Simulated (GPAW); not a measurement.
# Calculated records

**Dielectric function and optical constants of C**

Symmetry: Fd-3m, No. 227, cubic system. The conventional cell has a = 3.567 Å, b = 3.567 Å, c = 3.567 Å, α = 90.00°, β = 90.00°, γ = 90.00°. Nearest to C lie 4 C at 1.54 Å.

| Quantity | Value |
| --- | --- |
| method | DFT, PBE, plane-wave PAW (GPAW data sets), scalar-relativistic, RPA, optical limit |
| program | GPAW 26.7.0 |
| settings | response mesh 17×17×17, line width 0.15 eV, local field cutoff 50 eV, cutoff 500 eV, RPA kernel |
| cost | 1 run, 3.3 s in all on 1 thread of Arm Neoverse V1, shared host (the runs of this entry) |
| notes | Excitons and phonon-assisted transitions are missing; PBE gaps are as a rule too small, which pulls the onset down and ε∞ up. Distinct maxima of Im ε, read by a parabola through the highest points, lie at 6.75 eV (3.4), 11.07 eV (22), 11.70 eV (22) and 13.57 eV (9.2). |
| electronic dielectric constant ε∞, mean over x, y and z (by symmetry where fewer were run) (RPA) | 5.78 |
| main peak of Im epsilon, first axis | 11.1 eV |

At this level (PBE, RPA) C has ε∞ = 5.78 and n = 2.41 at 1550 nm, and Im ε peaks at 11.1 eV. Local fields change the static value along x from 5.92 to 5.78 (-2 %).

[Hosts, paths, dates, database ids (printed as entryN), source tags and the programs' standing remarks are cut or masked in the printed files.]
